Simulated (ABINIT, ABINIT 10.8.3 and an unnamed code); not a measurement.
# SiO2 (Quartz): one GW calculation in two programs

Wanted: a cross-check of GW on SiO2 (Quartz) between programs and kinds of potentials.

Method: LDA and many-body steps on it, plane waves, in ABINIT 10.8.3 and the unnamed code.

**1. The structure**

It takes space group P3_121 (No. 152, trigonal). The conventional cell has a = 4.916 Å, b = 4.916 Å, c = 5.409 Å, α = 90.00°, β = 90.00°, γ = 120.00°. Nearest to Si lie 4 O at 1.61 Å. Nearest to O lie 2 Si at 1.61 Å. Farther neighbours and most contacts between anions are not listed.

Structure file:

```cif
data_structure
_symmetry_space_group_name_H-M 'P 1'
_symmetry_Int_Tables_number 1
_cell_length_a 4.9158
_cell_length_b 4.9158
_cell_length_c 5.4091
_cell_angle_alpha 90.000
_cell_angle_beta 90.000
_cell_angle_gamma 120.000
_cell_volume 113.20
loop_
_atom_site_label
_atom_site_type_symbol
_atom_site_fract_x
_atom_site_fract_y
_atom_site_fract_z
_atom_site_occupancy
Si1 Si 0.53030 0.00000 0.33333 1
Si2 Si 0.00000 0.53030 0.66667 1
Si3 Si 0.46970 0.46970 0.00000 1
O4 O 0.14620 0.41420 0.88100 1
O5 O 0.58580 0.73200 0.21433 1
O6 O 0.26800 0.85380 0.54767 1
O7 O 0.41420 0.14620 0.11900 1
O8 O 0.73200 0.58580 0.78567 1
O9 O 0.85380 0.26800 0.45233 1
```

The cell and positions come from the Crystallography Open Database and are kept as given unless a step says otherwise.

**2. Empty states on the mesh, 3×3×4 mesh, 731 bands**

This step: ABINIT 10.8.3; DFT, LDA, plane waves, norm-conserving pseudopotentials.

The sums over transitions need many empty states on a uniform mesh; this step solves for them.

run.abi

```
acell 3*1.0 Angstrom
rprim 
  4.915799999986 0.000000000003 0.000000000000
  -2.457899999996 4.257207679910 0.000000000000
  0.000000000000 0.000000000000 5.409100000000
ntypat 2
znucl 14 8
natom 9
typat 1 1 1 2 2 2 2 2 2
xred 
  0.530300000000 0.000000000000 0.333333333333
  0.000000000000 0.530300000000 0.666666666667
  0.469700000000 0.469700000000 -0.000000000000
  0.146200000000 0.414200000000 0.881000000000
  0.585800000000 0.732000000000 0.214333333333
  0.268000000000 0.853800000000 0.547666666667
  0.414200000000 0.146200000000 0.119000000000
  0.732000000000 0.585800000000 0.785666666667
  0.853800000000 0.268000000000 0.452333333333
pp_dirpath "pseudos"
pseudos "Si.upf, O.upf"
ecut 36
ngkpt 3 3 4
nshiftk 1
shiftk 0 0 0
kptopt 1
chksymbreak 0
iscf -2
irdden 1
istwfk *1
nband 731
nbdbuf 66
tolwfr 1e-09
nstep 60
prtvol 0
indata_prefix "in"
outdata_prefix "out"
tmpdata_prefix "tmp"
```

Launch:

```bash
$ OMP_NUM_THREADS=1 mpirun -n 10 abinit run.abi > log
```

Numbers of over 12 decimals in the logs are rounded to 6 here.

The log of the run:

```text
.Version 10.8.3 of ABINIT. v10.8.2 released Aug 2026.

 Symmetries : space group P3_1 2 1 (#152); Bravais hP (primitive hexag.)
[... echo of the input left out ...]
== DATASET  1 ==================================================================
-   mpi_nproc: 10, omp_nthreads: 1 (-1 if OMP is not activated)

--- !DatasetInfo
iteration_state: {dtset: 1, }
dimensions: {natom: 9, nkpt: 10, mband: 731, nsppol: 1, nspinor: 1, nspden: 1, mpw: 7935, }
cutoff_energies: {ecut:  36.0, pawecutdg:  -1.0, }
[...]
6.76624    6.77715    6.77723    6.78219    6.78861    6.78867    6.79570    6.79573
   6.79665    6.80321    6.80346    6.81048    6.81388    6.83363    6.83558    6.83846
   6.83957    6.87054    6.88453
 prteigrs : prtvol=0 or 1, do not print more k-points.

== END DATASET(S) ==============================================================
================================================================================

 -outvars: echo values of variables after computation  --------
            nband         731
             nkpt          10
          spgroup         152
 [... the other variables as echoed above ...]

 Calculation completed.
```

Run time: 12 min. Hardware: 10 MPI ranks of Arm Neoverse V1, shared host; peak memory 2.1 GiB.

Numbers from this step:

- gap: 5.801 eV
- k of the valence top: 0.3333, 0.3333, 0
- k of the conduction bottom: 0, 0, 0
- least direct gap: 6.126 eV
- k points computed: 10
- lowest point of the top converged band, above the valence top: 174.4625 eV

On this mesh the gap is 5.801 eV.

The density comes from a self-consistent run that is not shown.

**3. Screening, 3×3×4 mesh, 285 bands, screening to 176.9 eV**

The RPA dielectric matrix is built and inverted for each q.

This step: RPA screening on LDA, plane waves, norm-conserving pseudopotentials.

run.abi: that of step 2 with these lines changed.

```diff
@@ -27,10 +27,11 @@
 chksymbreak 0
-iscf -2
-irdden 1
 istwfk *1
-nband 731
-nbdbuf 66
-tolwfr 1e-09
-nstep 60
-prtvol 0
+occopt 1
+irdwfk 1
+optdriver 3
+nband 285
+ecuteps 6.5
+inclvkb 2
+awtr 1
+symchi 1
 indata_prefix "in"
```

Launch:

```bash
$ OMP_NUM_THREADS=1 mpirun -n 16 abinit run.abi > log
```

The log of the run:

```text
.Version 10.8.3 of ABINIT. v10.8.2 released Aug 2026.

 Symmetries : space group P3_1 2 1 (#152); Bravais hP (primitive hexag.)
[... echo of the input left out ...]
== DATASET  1 ==================================================================
-   mpi_nproc: 16, omp_nthreads: 1 (-1 if OMP is not activated)

--- !DatasetInfo
iteration_state: {dtset: 1, }
dimensions: {natom: 9, nkpt: 10, mband: 285, nsppol: 1, nspinor: 1, nspden: 1, mpw: 7935, }
cutoff_energies: {ecut:  36.0, pawecutdg:  -1.0, }
electrons: {nelect:   4.80000000E+01, charge:   0.00000000E+00, occopt:   1.00000000E+00, tsmear:   1.00000000E-02, }

 SCREENING: Calculation of the susceptibility and dielectric matrices

 Based on a program developped by R.W. Godby, V. Olevano, G. Onida, and L. Reining.
 Incorporated in ABINIT by V. Olevano, G.-M. Rignanese, and M. Torrent.
.Using double precision arithmetic ; gwpc =  8

[... cell and pseudopotentials left out ...]
--------------------------------------------------------------------------------

 ==== K-mesh for the wavefunctions ====
 Number of points in the irreducible wedge :    10
[... list of points left out ...]
 Together with  6 symmetry operations and time-reversal symmetry
 yields    36 points in the full Brillouin Zone.

 ==== Q-mesh for the screening function ====
 Number of points in the irreducible wedge :    10
[... list of points left out ...]
 Together with  6 symmetry operations and time-reversal symmetry
 yields    36 points in the full Brillouin Zone.

 setmesh: FFT mesh size selected  =    36x   36x   45
          total number of points  =        58320

 vcoul_init : cutoff-mode = AUXILIARY_FUNCTION
 q-points for optical limit:   1
     1)      0.000010    0.000020    0.000030

- screening: taking advantage of time-reversal symmetry
- Maximum band index for partially occupied states nbvw = 24
- Remaining bands to be divided among processors   nbcw = 261
- Number of bands treated by each node ~16

 Number of electrons calculated from density =   48.0000; Expected =   48.0000
 average of density, n =  0.062835
 r_s =    1.5604
 omega_plasma =   24.1800 [eV]

 calculating chi0 at frequencies [eV] :
  1    0.000000E+00    0.000000E+00
  2    0.000000E+00    2.417998E+01

--------------------------------------------------------------------------------
  q-point number  1        q = ( 0.000000, 0.000000, 0.000000) [r.l.u.]
--------------------------------------------------------------------------------
[... chi0 elements left out ...]
 For q-point:  0.000010 0.000020 0.000030
  dielectric constant =   2.3830
  dielectric constant without local fields =   2.6028

  Average fulfillment of the sum rule on Im[epsilon] for q-point    1 :     75.43  [%]
[... wings left out ...]
  q-point number  2        q = ( 0.333333, 0.000000, 0.000000) [r.l.u.]
--------------------------------------------------------------------------------
[... chi0 elements left out ...]
  Average fulfillment of the sum rule on Im[epsilon] for q-point    2 :     79.83  [%]

 [... 8 further q-points ...]
```

Wall time 4.2 min (16 MPI ranks); peak memory 9.1 GiB; 67 min of CPU time.

Numbers from this step:

* ε∞ with local fields, on this mesh, along the program's q direction: 2.383
* the same without local fields: 2.603
* plasma frequency: 24.18 eV
* plane waves in the screening matrix: 575

Local fields lower ε∞ by 8 %. On a Γ-centred mesh this coarse the value itself is usually too large, while a short band sum pulls it down.

**4. ABINIT, norm-conserving, Godby-Needs plasmon pole**

The self-energy is evaluated for the states that the input lists, and the levels follow from it, in one-shot runs by the linearised quasiparticle equation.

This step: G0W0 on LDA, plane waves, norm-conserving pseudopotentials.

run.abi: that of step 3 with these lines changed.

```diff
@@ -30,8 +30,17 @@
 irdwfk 1
-optdriver 3
+optdriver 4
 nband 285
+gwcalctyp 0
+ecutsigx 36
+symsigma 1
+nkptgw 2
+kptgw 
+  0.3333333333 0.3333333333 0.0000000000
+  0.0000000000 0.0000000000 0.0000000000
+bdgw 
+  22 26
+  23 27
 ecuteps 6.5
-inclvkb 2
-awtr 1
-symchi 1
+irdscr 1
+ppmodel 1
 indata_prefix "in"
```

The log of the run:

```text
.Version 10.8.3 of ABINIT. v10.8.2 released Aug 2026.

 Symmetries : space group P3_1 2 1 (#152); Bravais hP (primitive hexag.)
[... echo of the input left out ...]
== DATASET  1 ==================================================================
-   mpi_nproc: 16, omp_nthreads: 1 (-1 if OMP is not activated)

--- !DatasetInfo
iteration_state: {dtset: 1, }
dimensions: {natom: 9, nkpt: 10, mband: 285, nsppol: 1, nspinor: 1, nspden: 1, mpw: 7935, }
cutoff_energies: {ecut:  36.0, pawecutdg:  -1.0, }
electrons: {nelect:   4.80000000E+01, charge:   0.00000000E+00, occopt:   1.00000000E+00, tsmear:   1.00000000E-02, }

 SIGMA: Calculation of the GW corrections

 Based on a program developped by R.W. Godby, V. Olevano, G. Onida, and L. Reining.
 Incorporated in ABINIT by V. Olevano, G.-M. Rignanese, and M. Torrent.
.Using double precision arithmetic ; gwpc =  8

[... cell and pseudopotentials left out ...]
--------------------------------------------------------------------------------

 ==== K-mesh for the wavefunctions ====
 Number of points in the irreducible wedge :    10
[... list of points left out ...]
 Together with  6 symmetry operations and time-reversal symmetry
 yields    36 points in the full Brillouin Zone.

 ==== Q-mesh for screening function ====
 Number of points in the irreducible wedge :    10
[... list of points left out ...]
 Together with  6 symmetry operations and time-reversal symmetry
 yields    36 points in the full Brillouin Zone.

 vcoul_init : cutoff-mode = AUXILIARY_FUNCTION
 q-points for optical limit:   1
     1)      0.000010    0.000020    0.000030
 setmesh: FFT mesh size selected  =    45x   45x   60
          total number of points  =       121500

 Number of electrons calculated from density =   48.0000; Expected =   48.0000
 average of density, n =  0.062835
 r_s =    1.5604
 omega_plasma =   24.1800 [eV]

 === KS Band Gaps ===
  >>>> For spin  1
   Minimum direct gap =   6.1255 [eV], located at k-point      :   0.0000  0.0000  0.0000
   Fundamental gap    =   5.8014 [eV], Top of valence bands at :   0.3333  0.3333  0.0000
                                       Bottom of conduction at :   0.0000  0.0000  0.0000
 SIGMA fundamental parameters:
 PLASMON POLE MODEL  1
 number of plane-waves for SigmaX                 7935
 number of plane-waves for SigmaC and W            575
 number of plane-waves for wavefunctions          7935
 number of bands                                   285
 number of independent spin polarizations            1
 number of spinorial components                      1
 number of k-points in IBZ                          10
 number of q-points in IBZ                          10
 number of symmetry operations                       6
 number of k-points in BZ                           36
 number of q-points in BZ                           36
 number of frequencies for dSigma/dE                 9
 frequency step for dSigma/dE [eV]                0.25
 number of omega for Sigma on real axis              0
 max omega for Sigma on real axis  [eV]           0.00
 zcut for avoiding poles [eV]                     0.10

 EPSILON^-1 parameters (SCR file):
 dimension of the eps^-1 matrix on file            575
 dimension of the eps^-1 matrix used               575
 number of plane-waves for wavefunctions          7935
 number of bands                                   285
 number of q-points in IBZ                          10
 number of frequencies                               2
 number of real frequencies                          1
 number of imag frequencies                          1

 matrix elements of self-energy operator (all in [eV])

 Perturbative Calculation

--- !SelfEnergy_ee
iteration_state: {dtset: 1, }
kpoint     : [   0.333,    0.333,    0.000, ]
spin       : 1
KS_gap     :    8.700
QP_gap     :   12.082
Delta_QP_KS:    3.383
data: !SigmaeeData |
     Band     E0 <VxcDFT>   SigX SigC(E0)      Z dSigC/dE  Sig(E)    E-E0       E
       22  -0.320 -19.498 -25.443   3.923   0.812  -0.232 -21.139  -1.641  -1.962
       23  -0.320 -19.498 -25.443   3.923   0.812  -0.232 -21.139  -1.641  -1.962
       24   0.118 -19.840 -25.684   3.895   0.813  -0.231 -21.423  -1.583  -1.465
       25   8.818 -12.569  -7.125  -3.344   0.856  -0.168 -10.770   1.799  10.617
       26   8.818 -12.569  -7.125  -3.344   0.856  -0.168 -10.770   1.799  10.617

--- !SelfEnergy_ee
iteration_state: {dtset: 1, }
kpoint     : [   0.000,    0.000,    0.000, ]
spin       : 1
KS_gap     :    6.125
QP_gap     :    9.219
Delta_QP_KS:    3.094
data: !SigmaeeData |
     Band     E0 <VxcDFT>   SigX SigC(E0)      Z dSigC/dE  Sig(E)    E-E0       E
       23  -0.206 -19.281 -25.136   3.850   0.813  -0.230 -20.912  -1.631  -1.837
       24  -0.206 -19.281 -25.136   3.850   0.813  -0.230 -20.912  -1.631  -1.837
       25   5.920 -11.309  -6.504  -3.118   0.867  -0.153  -9.846   1.463   7.382
       26   9.156 -10.834  -5.317  -3.530   0.863  -0.159  -9.119   1.715  10.871
       27   9.156 -10.834  -5.317  -3.530   0.863  -0.159  -9.119   1.715  10.871

== END DATASET(S) ==============================================================
================================================================================

 -outvars: echo values of variables after computation  --------
           etotal      0.0000000000E+00
            nband         285
             nkpt          10
          spgroup         152
 [... the other variables as echoed above ...]

 Calculation completed.
```

Elapsed: 37 s, on 16 MPI ranks; peak memory 7.7 GiB.

This step gave:

```
G0W0 gap on the points computed              : 8.847 eV
starting gap on the mesh                     : 5.801 eV
k of the valence top                         : 0.3333, 0.3333, 0
k of the conduction bottom                   : 0, 0, 0
Z at the valence top                         : 0.813
Z at the conduction bottom                   : 0.867
least direct G0W0 gap on the computed points : 9.219 eV
```

The gap on the mesh goes from 5.80 eV to 8.85 eV, a correction of +3.05 eV.

**5. Screening, 3×3×4 mesh, 285 bands, screening to 176.9 eV**

This step: RPA screening on LDA, plane waves, norm-conserving pseudopotentials.

run.abi: that of step 4 with these lines changed.

```diff
@@ -30,17 +30,14 @@
 irdwfk 1
-optdriver 4
+optdriver 3
 nband 285
-gwcalctyp 0
-ecutsigx 36
-symsigma 1
-nkptgw 2
-kptgw 
-  0.3333333333 0.3333333333 0.0000000000
-  0.0000000000 0.0000000000 0.0000000000
-bdgw 
-  22 26
-  23 27
 ecuteps 6.5
-irdscr 1
-ppmodel 1
+inclvkb 2
+awtr 1
+symchi 1
+gwcalctyp 2
+nfreqre 16
+freqremax 40 eV
+nfreqim 8
+spmeth 1
+nomegasf 120
 indata_prefix "in"
```

The log of the run:

```text
.Version 10.8.3 of ABINIT. v10.8.2 released Aug 2026.

 Symmetries : space group P3_1 2 1 (#152); Bravais hP (primitive hexag.)
[... echo of the input left out ...]
== DATASET  1 ==================================================================
-   mpi_nproc: 16, omp_nthreads: 1 (-1 if OMP is not activated)

--- !DatasetInfo
iteration_state: {dtset: 1, }
dimensions: {natom: 9, nkpt: 10, mband: 285, nsppol: 1, nspinor: 1, nspden: 1, mpw: 7935, }
cutoff_energies: {ecut:  36.0, pawecutdg:  -1.0, }
electrons: {nelect:   4.80000000E+01, charge:   0.00000000E+00, occopt:   1.00000000E+00, tsmear:   1.00000000E-02, }

 SCREENING: Calculation of the susceptibility and dielectric matrices

 Based on a program developped by R.W. Godby, V. Olevano, G. Onida, and L. Reining.
 Incorporated in ABINIT by V. Olevano, G.-M. Rignanese, and M. Torrent.
.Using double precision arithmetic ; gwpc =  8

[... cell and pseudopotentials left out ...]
--------------------------------------------------------------------------------

 ==== K-mesh for the wavefunctions ====
 Number of points in the irreducible wedge :    10
[... list of points left out ...]
 Together with  6 symmetry operations and time-reversal symmetry
 yields    36 points in the full Brillouin Zone.

 ==== Q-mesh for the screening function ====
 Number of points in the irreducible wedge :    10
[... list of points left out ...]
 Together with  6 symmetry operations and time-reversal symmetry
 yields    36 points in the full Brillouin Zone.

 setmesh: FFT mesh size selected  =    36x   36x   45
          total number of points  =        58320

 vcoul_init : cutoff-mode = AUXILIARY_FUNCTION
 q-points for optical limit:   1
     1)      0.000010    0.000020    0.000030

- screening: taking advantage of time-reversal symmetry
- Maximum band index for partially occupied states nbvw = 24
- Remaining bands to be divided among processors   nbcw = 261
- Number of bands treated by each node ~16

 Number of electrons calculated from density =   48.0000; Expected =   48.0000
 average of density, n =  0.062835
 r_s =    1.5604
 omega_plasma =   24.1800 [eV]

 calculating chi0 at frequencies [eV] :
  1    0.000000E+00    0.000000E+00
  2    2.666667E+00    0.000000E+00
  3    5.333333E+00    0.000000E+00
[...]
23    0.000000E+00    6.158219E+01
 24    0.000000E+00    8.670840E+01

--------------------------------------------------------------------------------
  q-point number  1        q = ( 0.000000, 0.000000, 0.000000) [r.l.u.]
--------------------------------------------------------------------------------
[... chi0 elements left out ...]
  [... further frequencies ...]

 No. of calculated frequencies >  15, stop printing
 For q-point:  0.000010 0.000020 0.000030
  dielectric constant =   2.3855
  dielectric constant without local fields =   2.6058

  Average fulfillment of the sum rule on Im[epsilon] for q-point    1 :     75.43  [%]
[... wings left out ...]
  q-point number  2        q = ( 0.333333, 0.000000, 0.000000) [r.l.u.]
--------------------------------------------------------------------------------
[... chi0 elements left out ...]
  [... further frequencies ...]

 No. of calculated frequencies >  15, stop printing
  Average fulfillment of the sum rule on Im[epsilon] for q-point    2 :     79.83  [%]

 [... 8 further q-points ...]
```

It took 6.9 min on 16 MPI ranks; peak memory 13 GiB.

This step gave:

```yaml
eps_infinity_with_local_fields_on_this_mesh_along_the_program_s_q_direction: 2.385
the_same_without_local_fields: 2.606
plasma_frequency: 24.18 eV
plane_waves_in_the_screening_matrix: 575
```

(Continued in part 2 of 2.)

[Paths, hosts, dates, memory and timing lines, banners, echoed tables and standing remarks are left out of the program output.]

[Logs are printed without paths, hosts, clocks, repeated set-up lines and the standing remarks that a program may print on its own settings, such as how far it seeks lower states.]

[Runs of the session that timed out or met a known fault of the program may be left out.]

[Hosts, paths, dates, database ids (printed as entryN), source tags and the programs' standing remarks are cut or masked in the printed files.]

[G0W0 gaps are taken among the corrected bands and points alone; a level outside them can change the order at an edge.]

[Where the unnamed code stands beside ABINIT at settings called matched, ABINIT's density can come from a denser mesh and the files from another edition; pairs whose starting gaps differed by over 0.03 eV were left out, so agreement reads better than it is.]
